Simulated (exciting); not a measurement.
## MgBr2: the Mg K edge from the Bethe–Salpeter equation

Aim: the Mg K absorption edge of MgBr2 with the electron–hole interaction treated explicitly, and what each term of the kernel does.

Method: X-ray absorption, core-level Bethe-Salpeter equation, exchange and statically screened direct term, Tamm-Dancoff, all-electron LAPW+lo LDA, in exciting sodium.

The database entry behind the starting cell has ideal inner coordinates that were not refined, so it need not match the best structure at ambient conditions.

### Step 1. Starting point

It takes space group P-3m1 (No. 164, trigonal). Conventional cell: a = 3.810 Å, b = 3.810 Å, c = 6.260 Å, α = 90.00°, β = 90.00°, γ = 120.00°. Nearest to Br lie 3 Mg at 2.70 Å. Nearest to Mg lie 6 Br at 2.70 Å. Farther neighbours and most contacts between anions are not listed.

Coordinates:

```cif
data_structure
_symmetry_space_group_name_H-M 'P 1'
_symmetry_Int_Tables_number 1
_cell_length_a 3.8100
_cell_length_b 3.8100
_cell_length_c 6.2600
_cell_angle_alpha 90.000
_cell_angle_beta 90.000
_cell_angle_gamma 120.000
_cell_volume 78.70
loop_
_atom_site_label
_atom_site_type_symbol
_atom_site_fract_x
_atom_site_fract_y
_atom_site_fract_z
_atom_site_occupancy
Br1 Br 0.66667 0.33333 0.75000 1
Br2 Br 0.33333 0.66667 0.25000 1
Mg3 Mg 0.00000 0.00000 0.00000 1
```

Differences between curves are given as r.m.s. difference over r.m.s. height.

### Step 2. The self-consistent potential

The species files are the program's own, with muffin-tin radii set in the input.

The input, input.xml:

```
<input>
  <title>MgBr2</title>
  <structure speciespath="." autormt="false" epslat="1.0e-5">
    <crystal>
      <basevect>7.1998565335 0.0000000000 0.0000000000</basevect>
      <basevect>-3.5999282668 6.2352586616 0.0000000000</basevect>
      <basevect>0.0000000000 0.0000000000 11.8296855380</basevect>
    </crystal>
    <species speciesfile="Br.xml" rmt="2.300">
      <atom coord="0.6666666667 0.3333333333 0.7500000000"/>
      <atom coord="0.3333333333 0.6666666667 0.2500000000"/>
    </species>
    <species speciesfile="Mg.xml" rmt="2.300">
      <atom coord="0.0000000000 0.0000000000 0.0000000000"/>
    </species>
  </structure>
  <groundstate do="fromscratch" xctype="LDA_PW" ngridk="5 5 2" rgkmax="7" gmaxvr="14" nempty="8" swidth="0.001" maxscl="100" epsengy="1e-5"/>
</input>
```

On the command line:

```bash
> OMP_NUM_THREADS=1 mpirun -n 4 exciting
```

Numbers of over 12 decimals in the logs are rounded to 6 here.

Output:

```text
EXCITING SODIUM started
********************************************************************************
* Ground-state run starting from atomic densities                              *
********************************************************************************
+ Starting initialization                                                      +
[... lattice and species ...]
 Spin treatment                             :    spin-unpolarised
 Number of Bravais lattice symmetries       :      24
[...]
+ Self-consistent loop stopped                                                 +
 STATE.OUT is written
********************************************************************************
* Groundstate module stopped                                                   *
********************************************************************************
 Total time spent (seconds)                 :        16.52
- CAUTION! Warnings have been written in file WARNING.OUT !                    -
| EXCITING SODIUM stopped                                                      =
[key lines of the parts left out:]
Total energy                               :     -5406.44644856
Fermi energy                               :         0.09909890
```

Run time: 18 s. Hardware: 4 MPI ranks of Arm Neoverse V2, shared host.

The warnings file holds hints only, no warning.

The mesh shows a gap of 3.93 eV. Core levels (Dirac, from the valence top):

```
atom  level  energy (eV)
  Br  2s1/2      -1722.0
  Br  2p1/2      -1551.4
  Br  2p3/2      -1504.0
  Br  3s1/2       -229.3
  Br  3p1/2       -170.0
  Br  3p3/2       -163.2
  Mg  1s1/2      -1247.8
```

### Step 3. A richer basis for the empty states

Each species file gets more local orbitals, built from u and its energy derivative at 0.15 Ha and u at 0.9 Ha.

input.xml is that of step 2.

The input, SPECIES.xml, added lines:

```
<lo l="L">  <!-- L = 0, 1, 2 -->
  <wf matchingOrder="0" trialEnergy="0.1500" searchE="false"/>
  <wf matchingOrder="1" trialEnergy="0.1500" searchE="false"/>
  <wf matchingOrder="0" trialEnergy="0.9000" searchE="false"/>
</lo>
```

On the command line:

```bash
> OMP_NUM_THREADS=1 mpirun -n 4 exciting
```

Output:

```text
EXCITING SODIUM started
********************************************************************************
* Ground-state run starting from atomic densities                              *
********************************************************************************
+ Starting initialization                                                      +
[... lattice and species ...]
 Spin treatment                             :    spin-unpolarised
 Number of Bravais lattice symmetries       :      24
[...]
+ Self-consistent loop stopped                                                 +
 STATE.OUT is written
********************************************************************************
* Groundstate module stopped                                                   *
********************************************************************************
 Total time spent (seconds)                 :        15.60
- CAUTION! Warnings have been written in file WARNING.OUT !                    -
| EXCITING SODIUM stopped                                                      =
[key lines of the parts left out:]
Total energy                               :     -5406.44705360
Fermi energy                               :         0.09940578
```

The job ended after 16 s (4 MPI ranks).

Against the first ground state the total energy moves by -5 meV an atom and the gap by 0.00 eV.

### Step 4. Screening, kernels and BSE for Mg atom 3

The absorber has 6 Br at 2.70 Å (octahedral, site symmetry -3m).

Changes to input.xml since step 3:

```diff
@@ -16,3 +16,20 @@
   </structure>
-  <groundstate do="fromscratch" xctype="LDA_PW" ngridk="5 5 2" rgkmax="7" gmaxvr="14" nempty="8" swidth="0.001" maxscl="100" epsengy="1e-5"/>
+  <groundstate do="skip" xctype="LDA_PW" ngridk="5 5 2" rgkmax="7" gmaxvr="14" nempty="8" swidth="0.001" maxscl="100" epsengy="1e-5"/>
+  <xs xstype="BSE" ngridk="5 5 2" ngridq="5 5 2" vkloff="0.097 0.273 0.493" rgkmax="7" nempty="32" gqmax="3" lmaxapwwf="5" lmaxemat="2" broad="0.01654" tevout="true">
+    <energywindow intv="45.559 47.176" points="440"/>
+    <screening screentype="full" nempty="55"/>
+    <BSE xas="true" xasspecies="2" xasatom="1" xasedge="K" bsetype="singlet" nstlxas="1 28"/>
+    <qpointset>
+      <qpoint>0 0 0</qpoint>
+    </qpointset>
+    <plan>
+      <doonly task="xsgeneigvec"/>
+      <doonly task="writepmatxs"/>
+      <doonly task="scrgeneigvec"/>
+      <doonly task="scrwritepmat"/>
+      <doonly task="screen"/>
+      <doonly task="scrcoulint"/>
+      <doonly task="exccoulint"/>
+    </plan>
+  </xs>
 </input>
```

The input, input.xml for the last start (plan only):

```
  <plan>
    <doonly task="bse"/>
  </plan>
```

On the command line:

```bash
> OMP_NUM_THREADS=1 mpirun -n 4 exciting
> OMP_NUM_THREADS=4 exciting
```

Output:

```text
| EXCITING SODIUM started for task xsgeneigvec ( 301)                          =
One-shot GS runs for BSE calculations
One-shot GS runs for k+qmt/2 grids
Info(xsgeneigvec): Generating eigenvectors for Q-point      1
Info(xsgeneigvec): Generation of eigenvectors finished
| EXCITING SODIUM started for task writepmatxs ( 320)                          =
Info(writepmatxs): Momentum matrix elements finished
| EXCITING SODIUM started for task scrgeneigvec ( 401)                         =
One-shot GS runs for BSE calculations
One-shot GS runs for k+qmt/2 grids
[...]
Info(setup_bse_block): Setting up RR part of hamiltonian
Info(setup_bse_block): Singlet spin state
Info(bse): Diagonalizing RR Hamiltonian (TDA)
Info(bse): Invoking Lapack routine ZHEEVR
      2800 eigen solutions found in the interval:
         i1=       1 i2=    2800
Info(bse): Writing excition energies and oscillator strengths to text file.
Info(makespectrum_dist): Making spectrum using formula for coupling with time reversed AR basis.
Info(makespectrum_dist): Using formalism for vanishing momentum transfer.
Info(writederived): Writing quantities derived from the macroscopic dielectric function.
Info(bselauncher): Spectrum finished for iqmt=  1
Info(bselauncher): All done for BSE type singlet
```

Wall time 9.8 min (4 MPI ranks).

Wall time by task: xsgeneigvec 3.4 s, writepmatxs 4.7 s, scrgeneigvec 2.9 s, scrwritepmat 2.2 s, screen 87 s, scrcoulint 2.1 min, exccoulint 5.8 min, bse 10 s.

The Mg K spectrum of Mg atom 3 (energy from the Kohn–Sham onset, core level to the lowest empty state found on the meshes used, 1251.72 eV; the ground-state mesh sets it, and the shifted mesh has its lowest transition 0.82 eV above it; Im ε scaled to the maximum of the singlet run; cut below the end of the band set):

```
E (eV)  isotropic  ε ⊥ c  ε ∥ c
  -3.5       0.02   0.02   0.02
  -3.0       0.02   0.02   0.02
  -2.5       0.03   0.03   0.03
  -2.0       0.04   0.04   0.04
  -1.5       0.07   0.07   0.06
  -1.0       0.11   0.12   0.11
  -0.5       0.24   0.24   0.23
   0.0       0.63   0.66   0.59
   0.5       0.97   0.96   1.00
   1.0       0.56   0.57   0.55
   1.5       0.36   0.36   0.36
   2.0       0.31   0.30   0.34
   2.5       0.30   0.26   0.36
   3.0       0.25   0.24   0.26
   3.5       0.18   0.19   0.14
   4.0       0.13   0.14   0.11
   4.5       0.10   0.10   0.10
   5.0       0.08   0.08   0.08
   5.5       0.08   0.08   0.08
   6.0       0.09   0.09   0.09
   6.5       0.09   0.09   0.10
   7.0       0.12   0.11   0.14
   7.5       0.12   0.12   0.13
   8.0       0.13   0.13   0.12
   8.5       0.14   0.15   0.13
   9.0       0.13   0.13   0.12
   9.5       0.13   0.13   0.14
  10.0       0.11   0.10   0.13
  10.5       0.09   0.08   0.11
  11.0       0.09   0.08   0.11
  11.5       0.10   0.10   0.11
  12.0       0.12   0.14   0.10
  12.5       0.13   0.14   0.10
  13.0       0.11   0.11   0.11
  13.5       0.10   0.10   0.12
  14.0       0.10   0.10   0.10
  14.5       0.09   0.09   0.10
  15.0       0.09   0.08   0.09
  15.5       0.08   0.08   0.07
  16.0       0.08   0.09   0.06
  16.5       0.09   0.10   0.06
  17.0       0.08   0.09   0.06
  17.5       0.08   0.08   0.08
  18.0       0.09   0.09   0.08
  18.5       0.10   0.10   0.09
```

Maxima (height): 0.4 eV (1.00), 8.4 eV (0.14) and 12.3 eV (0.13).

The Hamiltonian has 2800 rows. The lowest groups of eigenvalues and the brightest ones, on the scale above (the program counts from the shifted mesh's onset, 0.82 eV higher). Core spinors bring spin-forbidden partners, so dark means forbidden by spin or by symmetry, and the shifted mesh splits states that symmetry would keep together:

```csv
energy (eV),states within 10 meV,relative strength
-2.484,2,dark
0.100,2,0.011
0.202,2,0.34
0.278,2,0.73
0.291,2,0.089
0.319,2,1.00
0.458,3,0.35
0.468,1,0.43
0.540,2,0.12
0.571,2,0.20
```

### Step 5. Independent particles

Changes to input.xml since step 4:

```diff
@@ -20,3 +20,3 @@
     <screening screentype="full" nempty="55"/>
-    <BSE xas="true" xasspecies="2" xasatom="1" xasedge="K" bsetype="singlet" nstlxas="1 28"/>
+    <BSE xas="true" xasspecies="2" xasatom="1" xasedge="K" bsetype="IP" nstlxas="1 28"/>
     <qpointset>
@@ -25,9 +25,3 @@
     <plan>
-      <doonly task="xsgeneigvec"/>
-      <doonly task="writepmatxs"/>
-      <doonly task="scrgeneigvec"/>
-      <doonly task="scrwritepmat"/>
-      <doonly task="screen"/>
-      <doonly task="scrcoulint"/>
-      <doonly task="exccoulint"/>
+      <doonly task="bse"/>
     </plan>
```

On the command line:

```bash
> OMP_NUM_THREADS=4 exciting
```

Output:

```text
| EXCITING SODIUM started for task bse ( 445)                                  =
Info(bselauncher): Init time:    0.448940
Info(bselauncher): Setting up and diagonalizing BSE Hamiltonian.
Info(bselauncher): Using momentum transfer vectors from list :   1 to  1
Info(bselauncher): Distributing qmt-points over   1 processes.
Info(bselauncher): BSE type: IP
Info(bselauncher): Momentum transfer list index: iqmt=  1
Info(bselauncher): Momentum transfer: vqmtl=   0.000   0.000   0.000
Info(bse): Inspecting occupations...
Info(setranges_modxs): Number of non-reduced k-points:       50
[...]
highest unoccupied state:  50
  Opening gap with a scissor of:      0.000/H      0.000/eV
Info(select_transitions): Number of participating transitions:    2800
Info(bse): Selecting transitions...
Info(bse):bsegap (eV):  1252.545335
Info(bse): IP requested, nothing much to do
Info(bse): Writing excition energies and oscillator strengths to text file.
Info(makespectrum_dist): Making spectrum using formula for coupling with time reversed AR basis.
Info(makespectrum_dist): Using formalism for vanishing momentum transfer.
Info(writederived): Writing quantities derived from the macroscopic dielectric function.
Info(bselauncher): Spectrum finished for iqmt=  1
Info(bselauncher): All done for BSE type IP
```

Wall time 1.5 s (4 threads).

Maxima (height): 5.1 eV (0.46), 8.0 eV (0.14), 9.3 eV (0.17), 10.5 eV (0.18) and 13.5 eV (0.18); 1 lower ones aren't listed. Against the singlet run the r.m.s. difference is 95 %. Moving the earlier curve by +4.3 eV leaves 47 %. The highest maximum lies at 5.1 eV (0.46), against 0.4 eV (1.00).

### Step 6. Exchange alone

Changes to input.xml since step 5:

```diff
@@ -20,3 +20,3 @@
     <screening screentype="full" nempty="55"/>
-    <BSE xas="true" xasspecies="2" xasatom="1" xasedge="K" bsetype="IP" nstlxas="1 28"/>
+    <BSE xas="true" xasspecies="2" xasatom="1" xasedge="K" bsetype="RPA" nstlxas="1 28"/>
     <qpointset>
```

On the command line:

```bash
> OMP_NUM_THREADS=4 exciting
```

Output:

```text
| EXCITING SODIUM started for task bse ( 445)                                  =
Info(bselauncher): Init time:    0.449177
Info(bselauncher): Setting up and diagonalizing BSE Hamiltonian.
Info(bselauncher): Using momentum transfer vectors from list :   1 to  1
Info(bselauncher): Distributing qmt-points over   1 processes.
Info(bselauncher): BSE type: RPA
Info(bselauncher): Momentum transfer list index: iqmt=  1
Info(bselauncher): Momentum transfer: vqmtl=   0.000   0.000   0.000
Info(bse): Inspecting occupations...
Info(setranges_modxs): Number of non-reduced k-points:       50
[...]
Info(setup_bse_block): Setting up RR part of hamiltonian
Info(setup_bse_block): Using RPA approximation
Info(bse): Diagonalizing RR Hamiltonian (TDA)
Info(bse): Invoking Lapack routine ZHEEVR
      2800 eigen solutions found in the interval:
         i1=       1 i2=    2800
Info(bse): Writing excition energies and oscillator strengths to text file.
Info(makespectrum_dist): Making spectrum using formula for coupling with time reversed AR basis.
Info(makespectrum_dist): Using formalism for vanishing momentum transfer.
Info(writederived): Writing quantities derived from the macroscopic dielectric function.
Info(bselauncher): Spectrum finished for iqmt=  1
Info(bselauncher): All done for BSE type RPA
```

The job ended after 12 s (4 threads).

Maxima (height): 5.1 eV (0.46), 8.0 eV (0.14), 9.3 eV (0.17), 10.5 eV (0.18) and 13.5 eV (0.18); 1 lower ones aren't listed. The spectrum is that of the independent-particle run within 1 %.

### Step 7. Another input

In this try the input is made faulty on purpose, to show what that does.

Changes to input.xml since step 6:

```diff
@@ -19,4 +19,4 @@
     <energywindow intv="45.559 47.176" points="440"/>
-    <screening screentype="full" nempty="55"/>
-    <BSE xas="true" xasspecies="2" xasatom="1" xasedge="K" bsetype="RPA" nstlxas="1 28"/>
+    <screening screentype="full" nempty="8"/>
+    <BSE xas="true" xasspecies="2" xasatom="1" xasedge="K" bsetype="singlet" nstlxas="1 28"/>
     <qpointset>
@@ -25,3 +25,6 @@
     <plan>
-      <doonly task="bse"/>
+      <doonly task="scrgeneigvec"/>
+      <doonly task="scrwritepmat"/>
+      <doonly task="screen"/>
+      <doonly task="scrcoulint"/>
     </plan>
```

The input, input.xml for the last start (plan only):

```
  <plan>
    <doonly task="bse"/>
  </plan>
```

On the command line:

```bash
> OMP_NUM_THREADS=1 mpirun -n 4 exciting
> OMP_NUM_THREADS=4 exciting
```

Output:

```text
| EXCITING SODIUM started for task scrgeneigvec ( 401)                         =
One-shot GS runs for BSE calculations
One-shot GS runs for k+qmt/2 grids
Info(xsgeneigvec): Generating eigenvectors for Q-point      1
Using screening GS parameters.
Info(xsgeneigvec): Generation of eigenvectors finished
| EXCITING SODIUM started for task scrwritepmat ( 420)                         =
Info(writepmatxs): Momentum matrix elements finished
Info(scrwritepmat): Momentum matrix elements for screening finished
| EXCITING SODIUM started for task screen ( 430)                               =
[...]
Info(setup_bse_block): Setting up RR part of hamiltonian
Info(setup_bse_block): Singlet spin state
Info(bse): Diagonalizing RR Hamiltonian (TDA)
Info(bse): Invoking Lapack routine ZHEEVR
      2800 eigen solutions found in the interval:
         i1=       1 i2=    2800
Info(bse): Writing excition energies and oscillator strengths to text file.
Info(makespectrum_dist): Making spectrum using formula for coupling with time reversed AR basis.
Info(makespectrum_dist): Using formalism for vanishing momentum transfer.
Info(writederived): Writing quantities derived from the macroscopic dielectric function.
Info(bselauncher): Spectrum finished for iqmt=  1
Info(bselauncher): All done for BSE type singlet
```

The job ended after 3 min (4 MPI ranks).

(Part 1 of 2 ends here.)

[Banner, clock and machine lines of the logs are left out without a mark of their own.]

[Logs are printed without paths, hosts, clocks, repeated set-up lines and the standing remarks that a program may print on its own settings, such as how far it seeks lower states.]

[Hosts, paths, dates, database ids (printed as entryN), source tags and the programs' standing remarks are cut or masked in the printed files.]
